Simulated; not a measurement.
**NiS2 (model structure): convergence and level of theory in optics**

How far do the settings move the optical read-outs of NiS2 (model structure)? The structure is a model built here, which may or may not match a known phase.

Program: an electronic-structure code. Level of theory: DFT, PBE+U, plane-wave PAW, default files, scalar-relativistic, independent-particle optical response without local fields. Results are calculated unless marked as measured.

## 1. Starting point

The cell holds 3 atoms: 1 Ni and 2 S. Its edges and angles: a = 3.573 Å, b = 3.573 Å, c = 28.647 Å, α = 90.0°, β = 90.0°, γ = 60.0°. All O replaced by S in a single layer of NiO2. Vacuum lies along c. The height across the vacuum is the one that the program set for its solve, not the one typed.

## 2. Relaxation

Spectra hang on bond lengths, so the cell is first brought to its minimum.

This step: DFT, PBE+U, plane-wave PAW, default files, scalar-relativistic, relaxation.

The input, input.yaml:

```yaml
crystal:
  lattice:
    - [3.57323786, 0.0, 0.0]
    - [1.78661893, 3.09451476, 0.0]
    - [0.0, 0.0, 17.90212731]
  atoms:
    - { symbol: Ni, position: [0.33333333, 0.33333333, 0.5], spin: 1.0 }
    - { symbol: S, position: [0.0, 0.0, 0.5676938] }
    - { symbol: S, position: [0.66666667, 0.66666667, 0.4323062] }
  periodic: [true, true, false]
magnetization:
  spin_polarized: true
kpoints:
  mp_grid: { grid: [9, 9, 1] }
scf:
  occupations: { method: fermi_dirac, width: 0.05 }
hamiltonian:
  xc: pbe
  pseudopotentials: { kind: paw }
  hubbard: [{ species: Ni, l: d, u_eff: 6.2 }]
output:
  forces: true
  stress: true
relax:
  f_tol: 0.02
  max_steps: 50
  cell: {}
```

Run with:

```sh
> dft run input.yaml --threads 4 --pin off --max-ram 8192MiB --backend cpu --events-out ev --progress --plain --runs-dir out
```

Numbers of over 12 decimals in the logs are rounded to 6 here.

The program printed:

```text
[...]
F+E_penalty+E_count = -7641.54404366 eV   max|allowed force component| = 5.699e-3 eV/Å   (the final SCF, on the basis selected at the relaxed cell)
  cell:  # Å, volume = 277.6695 Å³
    - [3.345459, 0.0, 0]
    - [1.672730, 2.897253, 0]
    - [0, 0, 28.647452]
  atoms:
    - { symbol: Ni, position: [0.333333, 0.333333, 0.312456] }
    - { symbol: S, position: [-7.038712579752631e-19, 0, 0.353572] }
    - { symbol: S, position: [0.666667, 0.666667, 0.271339] }
[key lines of the parts left out:]
SCF converged after 8 iterations
Magnetization: 0.0000 μB (15.0000 up, 15.0000 down)
Free energy (F): -7641.544044 eV
Fermi energy:    -5.549286 eV
P = ½ c Tr σ = -0.0144 N/m
```

Wall time 42 s (4 threads of Intel Xeon Platinum 8488C (Sapphire Rapids), shared host); peak memory 0.84 GiB.

With the open boundary the program solves in a cell lengthened to 28.6 Å along the normal; volumes below are of that cell.

Relaxation path:

```csv
step,energy less that of the first step (eV),largest force component (eV/Å),volume (Å³)
1,0.0000,0.6779,316.77
2,-0.1090,0.3715,307.71
3,-0.2221,0.3715,278.29
4,-0.2330,0.1024,278.35
5,-0.2341,0.0040,276.98
6,-0.2341,0.0054,277.67
7*,-0.2330,0.0057,277.67
7*,-0.2330,0.0057,277.67
```

Relaxation steps marked * repeat the geometry before them on a plane-wave basis chosen anew for their cell, so energy and pressure can jump there.

The run keeps the 12 symmetry operations that it works with, so distortions that break them were not tested.

```csv
cell as run,before,after,change
a (Å),3.573,3.345,-6.4 %
b (Å),3.573,3.345,-6.4 %
```

The atoms that moved most (Å, along periodic axes as changes of fractional coordinates times the final cell, across vacuum about the mean position):

```csv
atom,dx,dy,dz,length
S2,0.000,0.000,-0.034,0.034
S3,0.000,0.000,0.034,0.034
```

Final coordinates:

```xyz
3
Lattice="3.3455 0.0000 0.0000 1.6727 2.8973 0.0000 0.0000 0.0000 28.6475" Properties=species:S:1:pos:R:3
Ni    1.6727    0.9658    8.9511
S     0.0000    0.0000   10.1289
S     3.3455    1.9315    7.7732
```

The relaxation ends with a largest force component of 0.0057 eV/Å. The starting moments have collapsed: the run ends non-magnetic.

## 3. Spectrum

With the density converged, the vertical transitions are summed over the zone.

This step: DFT, PBE+U, plane-wave PAW, default files, scalar-relativistic, independent-particle optical response without local fields.

input.yaml, the sections that differ from step 2:

```yaml
crystal:
  lattice:
    - [3.3454592692, 0.0, 0.0]
    - [1.6727296346, 2.8972527144, 0.0]
    - [0.0, 0.0, 17.36]
  atoms:
    - { symbol: Ni, position: [0.3333333333, 0.3333333333, 0.5] }
    - { symbol: S, position: [0.0, 0.0, 0.567850347] }
    - { symbol: S, position: [0.6666666667, 0.6666666667, 0.432149653] }
scf:
  occupations: { method: gaussian, width: 0.02 }
output:
  optics:
    e_range: [0, 15]
    de: 0.05
    sigma: 0.1
    nscf_kmesh: { grid: [18, 18, 1] }
    bands: { spectra_wanted_up_to: 15 }
# kpoints, hamiltonian: as in step 2
# magnetization: removed
# relax: removed
```

The program printed:

```text
[...]
Crystal: 3 atoms, lattice volume = 168.264 Å³
Basis set: ecut = 420 eV, 3347 PW (Γ)
Bands: 19, of which v1, the nominal top of the filled ones, is band 15 counted from 1 (14 counted from 0)
[...]
k-points: 12 of 81
[...]
SCF 1 converged in 15 iterations: F = -7641.543923 eV  dr2 = 8.79e-12
[...]
SCF converged after 15 iterations
Free energy (F): -7641.543923 eV
[...]
Fermi energy:    -1.279622 eV
[...]
(head of the table of spectra)
# eps_inf(xx yy zz) = 10.882171 10.882171 3.767315
# eps_inf_bands = all
# eps_inf_summed_bands(xx yy zz) = 10.857152 10.857152 3.741001
# eps_inf_completed(xx yy zz) = 10.882171 10.882171 3.767315
# k_sum = mesh_cells
# eps2_relative_error = 0.0012
# eps_inf_relative_error = 0.0037
# f_sum_n_eff(xx yy zz) = 14.379184 14.379184 14.190688 of n_electrons = 30.000000
# f_sum_n_eff_momentum_only(xx yy zz) = 15.651561 15.651561 15.515621
# n_bands = 50
# n_bands_set_by = photon_energy
# valid_up_to_ev = 21.321322
# evaluated_top_ev = 126.950000
# all_electron_strengths = true
# band_completion = completed
# lanczos_steps = 9
# wanted_up_to_ev = 15.000000
# change_inside_cells = 0.0005 (estimated)
```

Run time: 15 s. Hardware: 4 threads; peak memory 1 GiB.

Numbers from this step:

| Property | Result |
| --- | --- |
| static polarisability along x | 13.65 Å |
| onset (0.5 % absorbance, or the direct gap if higher) | 0.8667 eV |
| strongest absorbance peak | 1.331 eV |
| peak absorbance | 17.70 % |
| least direct gap on the mesh | 0.8667 eV |
| bands summed | 50 |
| spectra valid up to | 21.32 eV |
| program's estimate of the k-sum error in Im epsilon | 0.12 % |
| electrons in the f-sum | 14.38 |

The absorbance of the free sheet, E ∥ x or y has structure finer than the step of the table below, so its rows give means over 0.5 eV, whole bins alone (the curve runs from 0 to 15 eV). Peaks (eV: height): 1.35: 17.7, 2.75: 10.8, 5.20: 5.91, 7.65: 12.7, 8.35: 11.8, 12.00: 14.0.

Table of absorbance of the free sheet, E ∥ x or y by photon energy; means over each step:

```csv
photon energy (eV),"absorbance of the free sheet, E ∥ x or y (%)"
0.5,0.0761
1.0,9.18
1.5,14.9
2.0,10.5
2.5,9.04
3.0,9.41
3.5,7.29
4.0,3.00
4.5,3.45
5.0,4.99
5.5,5.10
6.0,4.08
6.5,2.28
7.0,2.53
7.5,9.11
8.0,9.15
8.5,10.9
9.0,9.96
9.5,9.67
10.0,9.57
10.5,8.20
11.0,9.43
11.5,12.6
12.0,12.7
12.5,10.1
13.0,9.65
13.5,8.21
14.0,7.62
14.5,6.14
```

## 4. Functional PBEsol

Another local or semilocal functional on the same cell shows how much of the result is the choice of functional.

This step: DFT, PBEsol+U, plane-wave PAW, default files, scalar-relativistic, independent-particle optical response without local fields.

input.yaml, as its differences from that of step 3:

```diff
@@ -14,3 +14,3 @@
 hamiltonian:
-  xc: pbe
+  xc: pbesol
   pseudopotentials: { kind: paw }
```

The program printed:

```text
[...]
Crystal: 3 atoms, lattice volume = 168.264 Å³
Basis set: ecut = 420 eV, 3347 PW (Γ)
Bands: 19, of which v1, the nominal top of the filled ones, is band 15 counted from 1 (14 counted from 0)
[...]
k-points: 12 of 81
[...]
SCF 1 converged in 15 iterations: F = -7572.581362 eV  dr2 = 4.17e-12
[...]
SCF converged after 15 iterations
Free energy (F): -7572.581362 eV
[...]
Fermi energy:    -1.315631 eV
[...]
(head of the table of spectra)
# eps_inf(xx yy zz) = 11.410153 11.410153 3.786523
# eps_inf_bands = all
# eps_inf_summed_bands(xx yy zz) = 11.385082 11.385082 3.760195
# eps_inf_completed(xx yy zz) = 11.410153 11.410153 3.786523
# k_sum = mesh_cells
# eps2_relative_error = 0.0012
# eps_inf_relative_error = 0.0037
# f_sum_n_eff(xx yy zz) = 14.396571 14.396571 14.212087 of n_electrons = 30.000000
# f_sum_n_eff_momentum_only(xx yy zz) = 15.663000 15.663000 15.535635
# n_bands = 50
# n_bands_set_by = photon_energy
# valid_up_to_ev = 21.291301
# evaluated_top_ev = 126.650000
# all_electron_strengths = true
# band_completion = completed
# lanczos_steps = 9
# wanted_up_to_ev = 15.000000
# change_inside_cells = 0.0005 (estimated)
```

It took 14 s on 4 threads; peak memory 1 GiB; 53 s of CPU time.

Numbers from this step:

- static polarisability along x: 14.38 Å
- onset (0.5 % absorbance, or the direct gap if higher): 0.8393 eV
- strongest absorbance peak: 1.296 eV
- peak absorbance: 18.03 %
- least direct gap on the mesh: 0.8393 eV
- spectra valid up to: 21.29 eV
- electrons in the f-sum: 14.40

The absorbance of the free sheet has structure finer than the step of the table below, so its rows give means over 0.5 eV, whole bins alone (the curve runs from 0 to 15 eV). Peaks (eV: height): base run 1.35: 17.7, 2.75: 10.8, 5.20: 5.91, 7.65: 12.7, 8.35: 11.8, 12.00: 14.0; functional PBEsol 1.30: 18.0, 2.70: 10.8, 5.15: 6.25, 7.60: 12.8, 8.20: 11.9, 11.40: 14.5.

The runs together. Table of absorbance of the free sheet by photon energy; means over each step:

```csv
photon energy (eV),base run (%),functional PBEsol (%)
0.5,0.0761,0.179
1.0,9.18,10.3
1.5,14.9,14.6
2.0,10.5,10.3
2.5,9.04,9.06
3.0,9.41,9.15
3.5,7.29,7.35
4.0,3.00,2.97
4.5,3.45,3.50
5.0,4.99,5.04
5.5,5.10,5.02
6.0,4.08,4.18
6.5,2.28,2.38
7.0,2.53,3.35
7.5,9.11,10.3
8.0,9.15,9.35
8.5,10.9,10.6
9.0,9.96,10.0
9.5,9.67,9.60
10.0,9.57,9.22
10.5,8.20,8.04
11.0,9.43,9.86
11.5,12.6,12.8
12.0,12.7,12.4
12.5,10.1,9.86
13.0,9.65,9.27
13.5,8.21,8.09
14.0,7.62,7.43
14.5,6.14,6.07
```

The static polarisability goes from 13.7 to 14.4 Å, the least direct gap goes from 0.867 to 0.839 eV, the onset goes from 0.867 to 0.839 eV and the strongest peak goes from 1.33 to 1.30 eV, at about the same cost.

## 5. Scissors of 0.8 eV

The gap is opened by hand; the transitions move up and the static response falls.

This step: DFT, PBE+U, plane-wave PAW, default files, scalar-relativistic, independent-particle optical response without local fields.

input.yaml, as its differences from that of step 4:

```diff
@@ -14,3 +14,3 @@
 hamiltonian:
-  xc: pbesol
+  xc: pbe
   pseudopotentials: { kind: paw }
@@ -22,2 +22,3 @@
     sigma: 0.1
+    scissors: 0.8
     nscf_kmesh: { grid: [18, 18, 1] }
```

The program printed:

```text
[...]
Crystal: 3 atoms, lattice volume = 168.264 Å³
Basis set: ecut = 420 eV, 3347 PW (Γ)
Bands: 19, of which v1, the nominal top of the filled ones, is band 15 counted from 1 (14 counted from 0)
[...]
k-points: 12 of 81
[...]
SCF 1 converged in 15 iterations: F = -7641.543923 eV  dr2 = 8.79e-12
[...]
SCF converged after 15 iterations
Free energy (F): -7641.543923 eV
[...]
Fermi energy:    -1.279622 eV
[...]
(head of the table of spectra)
# eps_inf(xx yy zz) = 7.563231 7.563231 3.258264
# eps_inf_bands = all
# eps_inf_summed_bands(xx yy zz) = 7.537156 7.537156 3.230700
# eps_inf_completed(xx yy zz) = 7.563231 7.563231 3.258264
# k_sum = mesh_cells
# eps2_relative_error = 0.0011
# eps_inf_relative_error = 0.0038
# f_sum_n_eff(xx yy zz) = 14.238560 14.238560 14.029420 of n_electrons = 30.000000
# f_sum_n_eff_momentum_only(xx yy zz) = 15.469998 15.469998 15.328532
# n_bands = 47
# n_bands_set_by = photon_energy
# valid_up_to_ev = 21.198346
# evaluated_top_ev = 127.200000
# all_electron_strengths = true
# band_completion = completed
# lanczos_steps = 9
# wanted_up_to_ev = 15.000000
# change_inside_cells = 0.0006 (estimated)
```

The job ended after 14 s (4 threads; peak memory 1 GiB; 52 s of CPU time).

Numbers from this step:

```
static polarisability along x                         : 9.067 Å
onset (0.5 % absorbance, or the direct gap if higher) : 1.667 eV
strongest absorbance peak                             : 2.119 eV
peak absorbance                                       : 25.33 %
least direct gap on the mesh                          : 1.667 eV
bands summed                                          : 47
spectra valid up to                                   : 21.20 eV
program's estimate of the k-sum error in Im epsilon   : 0.11 %
electrons in the f-sum                                : 14.24
```

The absorbance of the free sheet has structure finer than the step of the table below, so its rows give means over 0.25 eV, whole bins alone (the curve runs from 0 to 15 eV). Peaks (eV: height): base run 1.350: 17.7, 2.750: 10.8, 5.200: 5.91, 7.650: 12.7, 8.350: 11.8, 12.000: 14.0; scissors of 0.8 eV 2.100: 25.3, 6.000: 6.75, 8.450: 13.8, 9.150: 12.7, 12.800: 14.8.

The runs together. Absorbance of the free sheet against photon energy; means over each step:

```csv
photon energy (eV),base run (%),scissors of 0.8 eV (%)
0.25,0,0
0.50,0.00213,0
0.75,2.02,0
1.00,9.41,0
1.25,15.7,4.1e-4
1.50,15.0,1.83
1.75,12.4,14.0
2.00,10.3,21.6
2.25,8.59,22.5
2.50,8.70,17.2
2.75,10.4,14.7
3.00,9.95,11.6
3.25,7.12,10.9
3.50,7.84,12.9
3.75,4.87,12.5
4.00,2.42,9.23
4.25,3.91,9.22
4.50,2.92,7.19
4.75,4.61,2.67
5.00,4.60,4.60
5.25,5.64,3.44
5.50,5.34,4.98
5.75,4.52,5.25
6.00,4.44,6.39
6.25,2.46,6.23
6.50,2.48,5.01
6.75,1.73,5.45
7.00,2.25,2.97
7.25,4.84,2.83
7.50,9.20,2.06
7.75,11.3,2.21
8.00,8.27,4.65
8.25,10.7,8.87
8.50,10.8,12.8
8.75,10.3,9.25
9.00,9.96,11.0
9.25,9.64,11.9
9.50,9.81,11.2
9.75,9.43,10.8
10.00,9.71,10.5
10.25,9.22,10.5
10.50,8.05,10.2
10.75,7.80,10.3
11.00,9.49,10.1
11.25,11.5,8.75
11.50,13.2,8.33
11.75,12.0,9.63
12.00,13.4,11.8
12.25,11.3,14.0
12.50,9.69,12.8
12.75,10.6,14.0
13.00,9.58,12.5
13.25,8.59,10.4
13.50,8.11,11.0
13.75,7.92,10.6
14.00,7.83,9.07
14.25,6.59,8.73
14.50,6.17,8.31
14.75,6.03,8.33
```

The static polarisability goes from 13.7 to 9.07 Å, the least direct gap goes from 0.867 to 1.67 eV, the onset goes from 0.867 to 1.67 eV and the strongest peak goes from 1.33 to 2.12 eV, at about the same cost.

## 6. A changed input

In this try the input is made faulty on purpose, to show what that does.

input.yaml, as its differences from that of step 5:

```diff
@@ -13,2 +13,3 @@
   occupations: { method: gaussian, width: 0.02 }
+  max_iter: 60
 hamiltonian:
@@ -22,4 +23,4 @@
     sigma: 0.1
-    scissors: 0.8
     nscf_kmesh: { grid: [18, 18, 1] }
     bands: { spectra_wanted_up_to: 15 }
+    scheme: cold
```

The program printed:

```text
Error: YAML parse error: error: line 26 column 13: output.optics.scheme: cold is refused: its kernel is skewed, so a line and its antiresonant partner do not cancel as a pair of levels closes, which can overweight such pairs tenfold and more. Type one of fermi_dirac, gaussian, methfessel_paxton (the default is gaussian). cold is still served as scf.occupations.method
  --> <input>:26:13
   |
24 |     nscf_kmesh: { grid: [18, 18, 1] }
25 |     bands: { spectra_wanted_up_to: 15 }
26 |     scheme: cold
```

It took 0.03 s on 4 threads; peak memory 0.03 GiB.

The run ended with an error.

The fault put into the input: cold smearing asked as the line shape (output.optics.scheme = "cold").

The cure is to go back to the base run's input.

## 7. Functional r2SCAN

The geometry of step 3 again, with the functional and the cutoff changed.

One rung up from the GGA: a meta-GGA.

This step: DFT, r2SCAN+U, plane-wave PAW, default files, scalar-relativistic, independent-particle optical response without local fields.

input.yaml, as its differences from that of step 6:

```diff
@@ -13,5 +13,4 @@
   occupations: { method: gaussian, width: 0.02 }
-  max_iter: 60
 hamiltonian:
-  xc: pbe
+  xc: r2scan
   pseudopotentials: { kind: paw }
@@ -25,2 +24 @@
     bands: { spectra_wanted_up_to: 15 }
-    scheme: cold
```

Total energies of two functionals don't compare. The cutoff isn't typed and follows the default for these files.

The program printed:

```text
[...]
Crystal: 3 atoms, lattice volume = 168.264 Å³
Basis set: ecut = 500 eV, 4203 PW (Γ), exchange–correlation on 100×100×512 points (64 copies of the dense FFT grid, shifted against one another)
Bands: 19, of which v1, the nominal top of the filled ones, is band 15 counted from 1 (14 counted from 0)
[...]
k-points: 12 of 81
[...]
SCF 1 converged in 17 iterations: F = -7654.835339 eV  dr2 = 2.76e-13
[...]
SCF converged after 17 iterations
Free energy (F): -7654.835339 eV
[...]
Fermi energy:    -1.467218 eV
[...]
(head of the table of spectra)
# eps_inf(xx yy zz) = 9.119596 9.119596 3.493656
# eps_inf_bands = all
# eps_inf_summed_bands(xx yy zz) = 9.095078 9.095078 3.467807
# eps_inf_completed(xx yy zz) = 9.119596 9.119596 3.493656
# k_sum = mesh_cells
# eps2_relative_error = 0.0012
# eps_inf_relative_error = 0.0038
# f_sum_n_eff(xx yy zz) = 15.032219 15.032219 14.832119 of n_electrons = 30.000000
# f_sum_n_eff_momentum_only(xx yy zz) = 14.794722 14.794722 14.642315
# n_bands = 49
# n_bands_set_by = photon_energy
# valid_up_to_ev = 21.756552
# evaluated_top_ev = 131.450000
# all_electron_strengths = true
# band_completion = completed
# lanczos_steps = 9
# wanted_up_to_ev = 15.000000
# change_inside_cells = 0.0006 (estimated)
```

Wall time 29 s (4 threads); peak memory 1.4 GiB.

Read-outs, printed or worked out from the files:

```
static polarisability along x                         : 11.22 Å
onset (0.5 % absorbance, or the direct gap if higher) : 1.002 eV
strongest absorbance peak                             : 1.517 eV
peak absorbance                                       : 17.21 %
least direct gap on the mesh                          : 1.002 eV
bands summed                                          : 49
spectra valid up to                                   : 21.76 eV
program's estimate of the k-sum error in Im epsilon   : 0.12 %
electrons in the f-sum                                : 15.03
```

(Continued in part 2 of 2.)

[Logs are printed without paths, hosts, clocks, repeated set-up lines and the standing remarks that a program may print on its own settings, such as how far it seeks lower states.]

[Hosts, paths, dates, database ids (printed as entryN), source tags and the programs' standing remarks are cut or masked in the printed files.]
